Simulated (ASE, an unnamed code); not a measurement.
# H11RhC6NClO2 (P-1) (88 atoms): cost and accuracy of settings, part 2 of 3

Aim: see how far forces, energy, pressure and gap of H11RhC6NClO2 (P-1) (88 atoms) move when the settings change, and what each change costs. A setting counts as converged where the r.m.s. difference of forces stays under 1 % of the r.m.s. force.

unnamed code; Kohn-Sham DFT, PBE+D3(BJ), PAW (set soft_2), plane waves.

The cell: 44 H, 4 Rh, 24 C, 4 N, 4 Cl and 8 O. The main run has no spin polarisation.

So far. Step 3 (Functional r2SCAN+D3(BJ) (500 eV)): Forces differ from the reference by 245 meV/Å r.m.s., 17 % of their size; the pressure by -1.7 GPa and the gap by +0.34 eV. Step 4 (Own harder PAW set (930 eV)): Forces differ from the reference by 15 meV/Å r.m.s., 1.1 % of their size.

## (5) Dispersion off

The dispersion term is taken out, to show its share in the forces. Such a term doesn't depend on the density, so the levels stay.

This step: Kohn-Sham DFT, PBE, PAW (set soft_2), plane waves (unnamed code).

Contents of input.yaml:

```yaml
crystal:
  lattice:
    - [14.4098, 0.0, 0.0]
    - [3.60106, 6.5503, 0.0]
    - [2.52639, 0.91565, 10.42989]
  atoms:
    [... the 88 atom lines of step 2 ...]
kpoints:
  mp_grid: { grid: [1, 2, 1] }
hamiltonian:
  xc: pbe
scf:
  occupations: { method: fermi_dirac, width: 0.025 }
output:
  forces: true
  stress: true
  populations: true
  dos:
    method: { smearing: { sigma: 0.08 } }
    de: 0.1
    projected: { site_lists: { C: [C], Cl: [Cl], H: [H], "N": ["N"], O: [O] } }
  eigenvalues: true
```

Launch:

```
$ dft run input.yaml --threads 4 --pin off --max-ram 8192MiB --backend cpu --events-out ev --progress --plain --runs-dir out
```

Numbers of over 12 decimals in the logs are rounded to 6 here.

Log:

```text
[...]
Crystal: 88 atoms, lattice volume = 984.462 Å³
Basis set: ecut = 420 eV, 19237 PW (Γ), exchange–correlation on 200×100×144 points (8 copies of the dense FFT grid, shifted against one another)
Bands: 240, of which v1, the nominal top of the filled ones, is band 152 counted from 1 (151 counted from 0)
Symmetry: 1 space group operations
[...]
k-points: 2
[...]
SCF iter   1: F=—  HF=-42734.488321 eV  |F-HF|=—  |Δ(HF+E_count)|=         —  Δρ=1.14e-2  dr2=2.10e0  ethr=1.77e-3  ⟨swp⟩=6.0  Hψ=2130  notcnv=0  defer=26
[...]
SCF iter  11: F=—  HF=-42734.043042 eV  |F-HF|=—  |Δ(HF+E_count)|=   4.09e-7  Δρ=6.86e-6  dr2=5.62e-7  ethr=5.91e-10  ⟨swp⟩=2.0  Hψ=520  notcnv=0  defer=160
SCF iter  12: F=-42734.043042 eV  HF=-42734.043042 eV  |F-HF|=2.60e-8  |Δ(HF+E_count)|=   6.78e-8  Δρ=2.54e-6  dr2=6.93e-8  ethr=3.29e-11  ⟨swp⟩=11.5  Hψ=2804  notcnv=0
SCF 1 converged in 12 iterations: F = -42734.043042 eV  dr2 = 6.93e-8
[...]
SCF converged after 12 iterations
Free energy (F): -42734.043042 eV
[...]
Internal energy: -42734.043042 eV  (E = F + TS)
E sigma→0 (E₀):  -42734.043042 eV
Fermi energy:    2.730895 eV
[...]
Σ components = -42734.043042   (vs F -42734.043042, Δ=0.00e0)
--- Forces (eV/Å), atoms counted from 1 ---
  atom   1  H      0.40279226    -0.49170043    -0.55839879
  atom   2  H      0.17066354     0.32552627     0.14686515
  atom   3  H      0.10350320    -0.19599522     0.21978303
  atom   4  H      0.14835818     0.12720583     0.62949497
[...]
atom  88  O     -1.56641347     4.50985669    -6.23719679
  max |Σ_I F_I| component: 2.85e-5 eV/Å
--- Stress (GPa, compression-positive) ---
        2.377512      -1.195772      -0.127483
       -1.195772       5.869964      -1.038547
       -0.127482      -1.038547       4.869980
  P = ⅓ Tr σ = 4.3725 GPa (43.725 kbar)
--- Band table (eV) ---
[...]
--- Löwdin populations: 88 sites ---
  site symbol       q [e]
     0      H      0.8098
     1      H      0.8135
     2      H      0.8114
[...]
87      O      6.1251
  spilling = 0.010063 (of n_electrons = 304.000000)
```

Elapsed: 23 s, on 4 threads of Arm Neoverse V1, shared host; peak memory 2.4 GiB; 89 s of CPU time.

Forces differ from the reference by 4.9 meV/Å r.m.s., 0.35 % of their size; the pressure by +1.1 GPa.

## (6) Support functions medium

The cell is solved in localised support functions. The level medium gives here a grid of 90×48×60 points and a radius of 3.45 Å. Besides, the program derives a nominal cutoff of 464 eV for this run, against the reference's 420.

This step: Kohn-Sham DFT, PBE+D3(BJ), PAW (set soft_2), localised support functions (medium) (unnamed code).

input.yaml, the sections that differ from step 5:

```yaml
hamiltonian:
  xc: pbe
  dispersion: d3bj
scf:
  occupations: { method: fermi_dirac, width: 0.025 }
  eigensolver: { kind: { support_functions: { accuracy: medium } } }
  max_iter: 150
output:
  forces: true
  stress: true
# crystal, kpoints: as in step 5
```

Log:

```text
Warning: scf.eigensolver.kind.support_functions: disabling space-group detection — the functions' gradient is summed over unrotated k-points, so no spatial operation reduces the k-mesh or symmetrises the density; time reversal is kept, so that k and −k are solved as one point where they differ and the mesh holds both, and exact exchange and, on two spinor components, a DFT+U term hold to it where the run has them: [...]
Warning: basis.ecutwfc = 464 eV, auto-derived: no grid that the accuracy of the support functions lays serves the files at the lower one that their records recommend; a deck with other species or settings can derive another value
settings of this run that can trade accuracy for cost: scf.eigensolver.kind.support_functions [...]
[...]
Crystal: 88 atoms, lattice volume = 984.462 Å³
Basis set: ecut = 464 eV, 22313 PW (Γ), exchange–correlation on 240×120×160 points (8 copies of the dense FFT grid, shifted against one another)
Bands: 183, of which v1, the nominal top of the filled ones, is band 152 counted from 1 (151 counted from 0)
Symmetry: 1 space group operations
k-points: 2
[...]
Eigensolver: Support functions (medium, 90×48×60 points, laid for a spacing of at most 0.183426 Å, radius 3.453046 Å, up to 3.499062 Å in less dense regions, 4 species' potentials softened for the grid, 6 wholly corrected for its errors in the mean over positions, 6 with the egg-box correction, energy correction by stochastic trace)
[...]
SCF iter   1: F=—  HF=-42774.434029 eV  |F-HF|=—  |Δ(HF+E_count)|=         —  Δρ=1.21e-1  dr2=1.95e2  ethr=1.00e-1
[...]
SCF iter  11: F=—  HF=-42740.717109 eV  |F-HF|=—  |Δ(HF+E_count)|=   1.93e-3  Δρ=1.13e-5  dr2=2.18e-6  ethr=6.23e-9  κ⁻¹=3.6e-7(r=7)
SCF iter  12: F=-42740.718481 eV  HF=-42740.718481 eV  |F-HF|=3.94e-8  |Δ(HF+E_count)|=   1.37e-3  Δρ=6.21e-6  dr2=6.64e-7  ethr=7.16e-10
SCF 1 converged in 12 iterations: F = -42740.731939 eV  dr2 = 6.64e-7
[...]
SCF converged after 12 iterations
Stability not checked: this state was not tested for a lower state beside it, because the mixer in use, unlike msr1, does not test its closes by its own steps (another_mixer; see scf.mixing.algorithm and scf.lower_state_search)
Free energy (F): -42740.731939 eV
[...]
Internal energy: -42740.731939 eV  (E = F + TS)
E sigma→0 (E₀):  -42740.731939 eV
Fermi energy:    2.730089 eV
[...]
Σ components = -42740.731939   (vs F -42740.731939, Δ=0.00e0)
--- Forces (eV/Å), atoms counted from 1 ---
  atom   1  H      0.39847447    -0.48788001    -0.55231490
  atom   2  H      0.17499390     0.32248221     0.14228986
  atom   3  H      0.09805295    -0.19364028     0.21357681
  atom   4  H      0.15348598     0.12569990     0.63425961
[...]
atom  88  O     -1.55853871     4.48273203    -6.19981014
  max |Σ_I F_I| component: 1.35e-3 eV/Å
--- Stress (GPa, compression-positive) ---
        1.253659      -1.197025      -0.130095
       -1.197025       4.751289      -1.047509
       -0.130095      -1.047515       3.699746
  P = ⅓ Tr σ = 3.2349 GPa (32.349 kbar)
--- Band table (eV) ---
[...]
guard bands above this table: 27 of the run's 183 bands (output.publish_guard_bands: true publishes all)
[...]
```

It took 2.3 min on 4 threads; peak memory 2.4 GiB; 8.8 min of CPU time.

The program notes that the band table was not solved further than the SCF left it and it switched symmetry off.

Keys that differ from the reference: support_functions.accuracy = "medium" and scf.max_iter = 150.

Forces differ from the reference by 12 meV/Å r.m.s., 0.84 % of their size, within a tolerance of 1 %; the energy by -4.1 meV/atom and the pressure by -0.037 GPa.

## (7) Another try, on a changed input

The input is spoilt on purpose; the run shows how that looks.

This step: Kohn-Sham DFT, PBE+D3(BJ), PAW (set soft_2), plane waves (unnamed code).

input.yaml, the sections that differ from step 6:

```yaml
scf:
  occupations: { method: fermi_dirac, width: 0.025 }
  max_iter: 80
output:
  forces: true
basis:
  ecutwfc: "400 K"
# crystal, kpoints, hamiltonian: as in step 6
```

Log:

```text
Error: inconsistent input (basis.ecutwfc, kpoints): the smallest per-k basis holds n_pw = 0 plane waves (k-point 1, counted from 0 among those solved) but the deck needs at least 153 band(s) per channel, and no run solves more bands than the smallest per-k basis has plane waves; [...]
```

Elapsed: 0.06 s, on 4 threads; peak memory 0.081 GiB.

The run ended with an error.

The program's message: “Error: inconsistent input (basis.ecutwfc, kpoints): the smallest per-k basis holds n_pw = 0 plane waves (k-point 1, counted from 0 among those solved) but the deck needs at least 153 band(s) per chann …”

The fault in the input: a cutoff in the wrong unit (basis.ecutwfc = "400 K"). The fix is to take out basis.ecutwfc.

## (8) What each setting buys

Each row is set against the plane-wave reference (Kohn-Sham DFT, PBE+D3(BJ), PAW (set soft_2), plane waves; r.m.s. force component 1.40 eV/Å). Energies are set beside the reference only for runs with its functional, potentials and electron count. Times are for 4 threads of Arm Neoverse V1, shared host. The reference's time includes Bader charges, the DOS, ELF and grids, which some other runs skip.

| run | Δ force, r.m.s. (meV/Å) | share of r.m.s. force (%) | Δ energy (meV/atom) | Δ pressure (GPa) | Δ gap (eV) | cycles | time | host memory (GiB) |
| --- | --- | --- | --- | --- | --- | --- | --- | --- |
| reference | - | - | - | - | - | 12 | 5.6 min | 2.4 |
| functional r2SCAN+D3(BJ) (500 eV) | 245 | 17.5 | - | -1.67 | 0.335 | 12 | 59 s | 4.5 |
| own harder PAW set (930 eV) | 15.3 | 1.09 | - | 0.0064 | 0.0027 | 15 | 98 s | 5.6 |
| dispersion off | 4.86 | 0.346 | - | 1.10 | 0 | 12 | 23 s | 2.4 |
| support functions medium | 11.8 | 0.838 | -4.15 | -0.0375 | 0.0037 | 12 | 2.3 min | 2.4 |

## (9) What the reference run shows

With the settings judged, the reference run is read for its physics.

Neighbours are counted within 1.34 Å (H-C), 1.27 Å (H-N), 1.85 Å (C-C), 1.56 Å (C-O), 1.79 Å (C-N), 2.55 Å (C-Rh), 2.85 Å (Cl-Rh), 2.58 Å (N-Rh).

Length of the force by element and coordination:

| element | coordination | atoms | mean length of the force (eV/Å) | spread | least | most |
| --- | --- | --- | --- | --- | --- | --- |
| C | all | 24 | 2.73 | 1.83 | 0.889 | 7.46 |
| C | 2 | 8 | 4.35 | 2.21 | 0.993 | 7.46 |
| C | 4 | 16 | 1.93 | 0.788 | 0.889 | 3.28 |
| Cl | all | 4 | 0.301 | 0.126 | 0.146 | 0.474 |
| H | all | 44 | 0.762 | 0.548 | 0.136 | 2.71 |
| N | all | 4 | 1.83 | 0.691 | 0.971 | 2.63 |
| O | all | 8 | 4.43 | 2.25 | 1.11 | 7.86 |
| Rh | all | 4 | 1.37 | 0.490 | 0.804 | 2.13 |

Löwdin charges by element and coordination (they lack the spilled electrons, 0.035 e an atom on average):

| element | coordination | atoms | mean charge (e) | spread | least | most |
| --- | --- | --- | --- | --- | --- | --- |
| C | all | 24 | -0.119 | 0.295 | -0.471 | 0.289 |
| C | 2 | 8 | 0.264 | 0.0156 | 0.244 | 0.289 |
| C | 4 | 16 | -0.310 | 0.144 | -0.471 | -0.158 |
| Cl | all | 4 | -0.503 | 0.0127 | -0.516 | -0.482 |
| H | all | 44 | 0.197 | 0.0327 | 0.155 | 0.300 |
| N | all | 4 | -0.295 | 0.009 | -0.306 | -0.286 |
| O | all | 8 | -0.133 | 0.0126 | -0.153 | -0.111 |
| Rh | all | 4 | 0.378 | 0.0077 | 0.371 | 0.389 |

Bader charges by element and coordination:

| element | coordination | atoms | mean Bader charge (e) | spread | least | most |
| --- | --- | --- | --- | --- | --- | --- |
| C | all | 24 | 0.438 | 0.460 | -0.0834 | 1.11 |
| C | 2 | 8 | 1.06 | 0.0259 | 1.02 | 1.11 |
| C | 4 | 16 | 0.128 | 0.174 | -0.0834 | 0.335 |
| Cl | all | 4 | -0.599 | 0.0099 | -0.608 | -0.582 |
| H | all | 44 | 0.0641 | 0.108 | 0.0063 | 0.410 |
| N | all | 4 | -1.02 | 0.0149 | -1.03 | -0.994 |
| O | all | 8 | -1.17 | 0.0159 | -1.19 | -1.14 |
| Rh | all | 4 | 0.617 | 0.0092 | 0.603 | 0.627 |

States in the cell by windows of 1 eV, zero at the Fermi level; the larger projections on atomic orbitals stand beside the total:

| from (eV) | to (eV) | total | C p | H s | O p | Cl p | N p |
| --- | --- | --- | --- | --- | --- | --- | --- |
| -10 | -9 | 7.3 | 2.7 | 1.2 | 0.7 | 0.0 | 1.8 |
| -9 | -8 | 28.0 | 10.5 | 1.7 | 9.5 | 0.1 | 2.1 |
| -8 | -7 | 38.6 | 14.5 | 2.8 | 14.6 | 0.3 | 1.4 |
| -7 | -6 | 12.1 | 7.0 | 3.1 | 0.2 | 0.1 | 1.0 |
| -6 | -5 | 19.3 | 10.2 | 6.0 | 0.1 | 0.5 | 1.6 |
| -5 | -4 | 31.4 | 13.9 | 7.4 | 0.6 | 5.5 | 1.3 |
| -4 | -3 | 23.5 | 2.7 | 2.5 | 1.1 | 7.0 | 2.7 |
| -3 | -2 | 23.8 | 1.2 | 0.2 | 1.6 | 8.6 | 0.3 |
| -2 | -1 | 8.2 | 0.2 | 0.0 | 0.0 | 0.2 | 0.1 |
| -1 | 1 | 0.0 | 0.0 | 0.0 | 0.0 | 0.0 | 0.0 |
| 1 | 2 | 13.2 | 5.3 | 0.3 | 2.1 | 0.6 | 0.3 |
| 2 | 3 | 19.8 | 9.9 | 0.2 | 4.1 | 0.3 | 0.3 |
| 3 | 4 | 7.4 | 3.9 | 0.2 | 1.6 | 0.0 | 0.0 |
| 4 | 5 | 11.9 | 1.6 | 4.0 | 0.1 | 0.1 | 0.2 |

Between -26 and -10 eV lie 80 more states.

The stored curve holds about 272 of the 304 electrons; the rest, give or take the few that broadening carries across the Fermi level, lie in deeper levels below its range.

Not all projections were asked for or kept, so they needn't add up to the total.

The levels nearest the highest filled one (over half full), pooled over k-points and spins:

| level less the highest filled one (eV) | occupation |
| --- | --- |
| -0.138 | 2 |
| -0.118 | 2 |
| -0.0677 | 2 |
| -0.0566 | 2 |
| -0.0018 | 2 |
| 0 | 2 |
| 2.88 | 0 |
| 2.89 | 0 |
| 2.93 | 0 |
| 2.95 | 0 |
| 3.00 | 0 |
| 3.03 | 0 |

Electrostatic potential energy in the ac plane at fractional y = 0.304, with atoms of C and N and Cl and H within 0.2 Å of it. With pseudopotentials it is smooth inside the atoms' cores, unlike the true potential.

Values in eV, 13 rows by 16 columns, each cell a mean:
```
  7   6   6   6   6  -5  -4   7   7   6   6   6   6  -5  -4   7
  7   7   6   7   6 -27 -38   3   7   6   6   7   6 -28 -38   3
  7   7   6   6   7  -4 -17   4   7   6   6   6   7  -4 -17   4
  7   7   6   6   7   5   4   6   7   6   6   6   6   5   4   6
  5   6   6   6   7   6  -7  -9   5   6   6   6   7   5  -7  -9
  0   6   5   2   5   6 -15 -38  -1   6   5   2   5   6 -15 -38
 -4   6   2 -30  -9   6   4 -12  -5   6   2 -29  -9   5   4 -12
  6   7   4 -23 -13   5   6   6   6   7   4 -22 -13   5   6   6
  7   7   5  -2   1   5   5   6   6   6   5  -1   2   5   5   6
  6   6   5   2  -5  -4  -9   2   6   6   5   2  -3  -2  -6   3
  5   6   6   5 -20 -33 -35 -11   5   6   6   5 -20 -32 -34 -12
  6   6   6   5  -4 -13  -1   2   6   6   6   5  -5 -15  -1   1
  6   6   6   6   5   3   6   6   6   6   6   6   5   2   6   6
```
Columns run along a (14.4 Å; values clipped at the 3rd and 97th percentile), rows up along c (10.8 Å). Atoms in or near the plane, at fractional coordinates: C at (0.23, 0.45), N at (0.32, 0.19), Cl at (0.38, 0.87), H at (0.81, 0.09), C at (0.73, 0.45), Cl at (0.88, 0.87).

Valence density in the ac plane at fractional y = 0.304, with atoms of C and N and Cl and H within 0.2 Å of it. It is the smooth field of the valence electrons, not physical close to the nuclei.

Ten even steps from '0' (0.0 e/Å³) to '9' (3.4 e/Å³), each cell a mean:
```
00000000000000110000000000000000001110000
00000000000002343100000000000000013432100
00000000000013423410000000000000024324200
00000000000002433410000000000000013424310
00000000000000233210000000000000001333100
00000000000000011000000000000000000011000
00000000000000000000000000000000000000000
00000000000000000000000000000000000000000
00000000000000001221000000000000000012210
10000000000000002354200000000000000012443
31000000111000001379620000000110000002488
51000001243100000138830000001332000000258
21000001344200000002210000002443100000012
00000001354200000000000000002453100000000
00000000232100000000000000001232100000000
00000000111100000000000000001111000000000
00000000111100000000000000000110000000000
00000000001221111210000000000001221011100
00000000001487434421000000000002675234310
00000000001499644541000000000002797434421
00000000000156321221000000000000375212220
00000000000023100000000000000000132100000
00000000000000000000000000000000000000000
00000000000000000000000000000000000000000
```
Columns run along a (14.4 Å), rows up along c (10.8 Å). Atoms in or near the plane, at fractional coordinates: C at (0.23, 0.45), N at (0.32, 0.19), Cl at (0.38, 0.87), H at (0.81, 0.09), C at (0.73, 0.45), Cl at (0.88, 0.87).

Forces differ by site in this geometry: C atoms with 2 neighbours bear 4.4 eV/Å on average, against 1.9 eV/Å for those with 4. Mean Löwdin charges: C -0.12, Cl -0.50, H +0.20, N -0.30, O -0.13, Rh +0.38 e (they miss 1.0 % of the electrons, so they add up to more than the cell's charge). Mean Bader charges: C +0.44, Cl -0.60, H +0.06, N -1.02, O -1.17, Rh +0.62 e.

[end of part 2 of 3]

[Logs are printed without paths, hosts, clocks, repeated set-up lines and the standing remarks that a program may print on its own settings, such as how far it seeks lower states.]

[Hosts, paths, dates, database ids (printed as entryN), source tags and the programs' standing remarks are cut or masked in the printed files.]
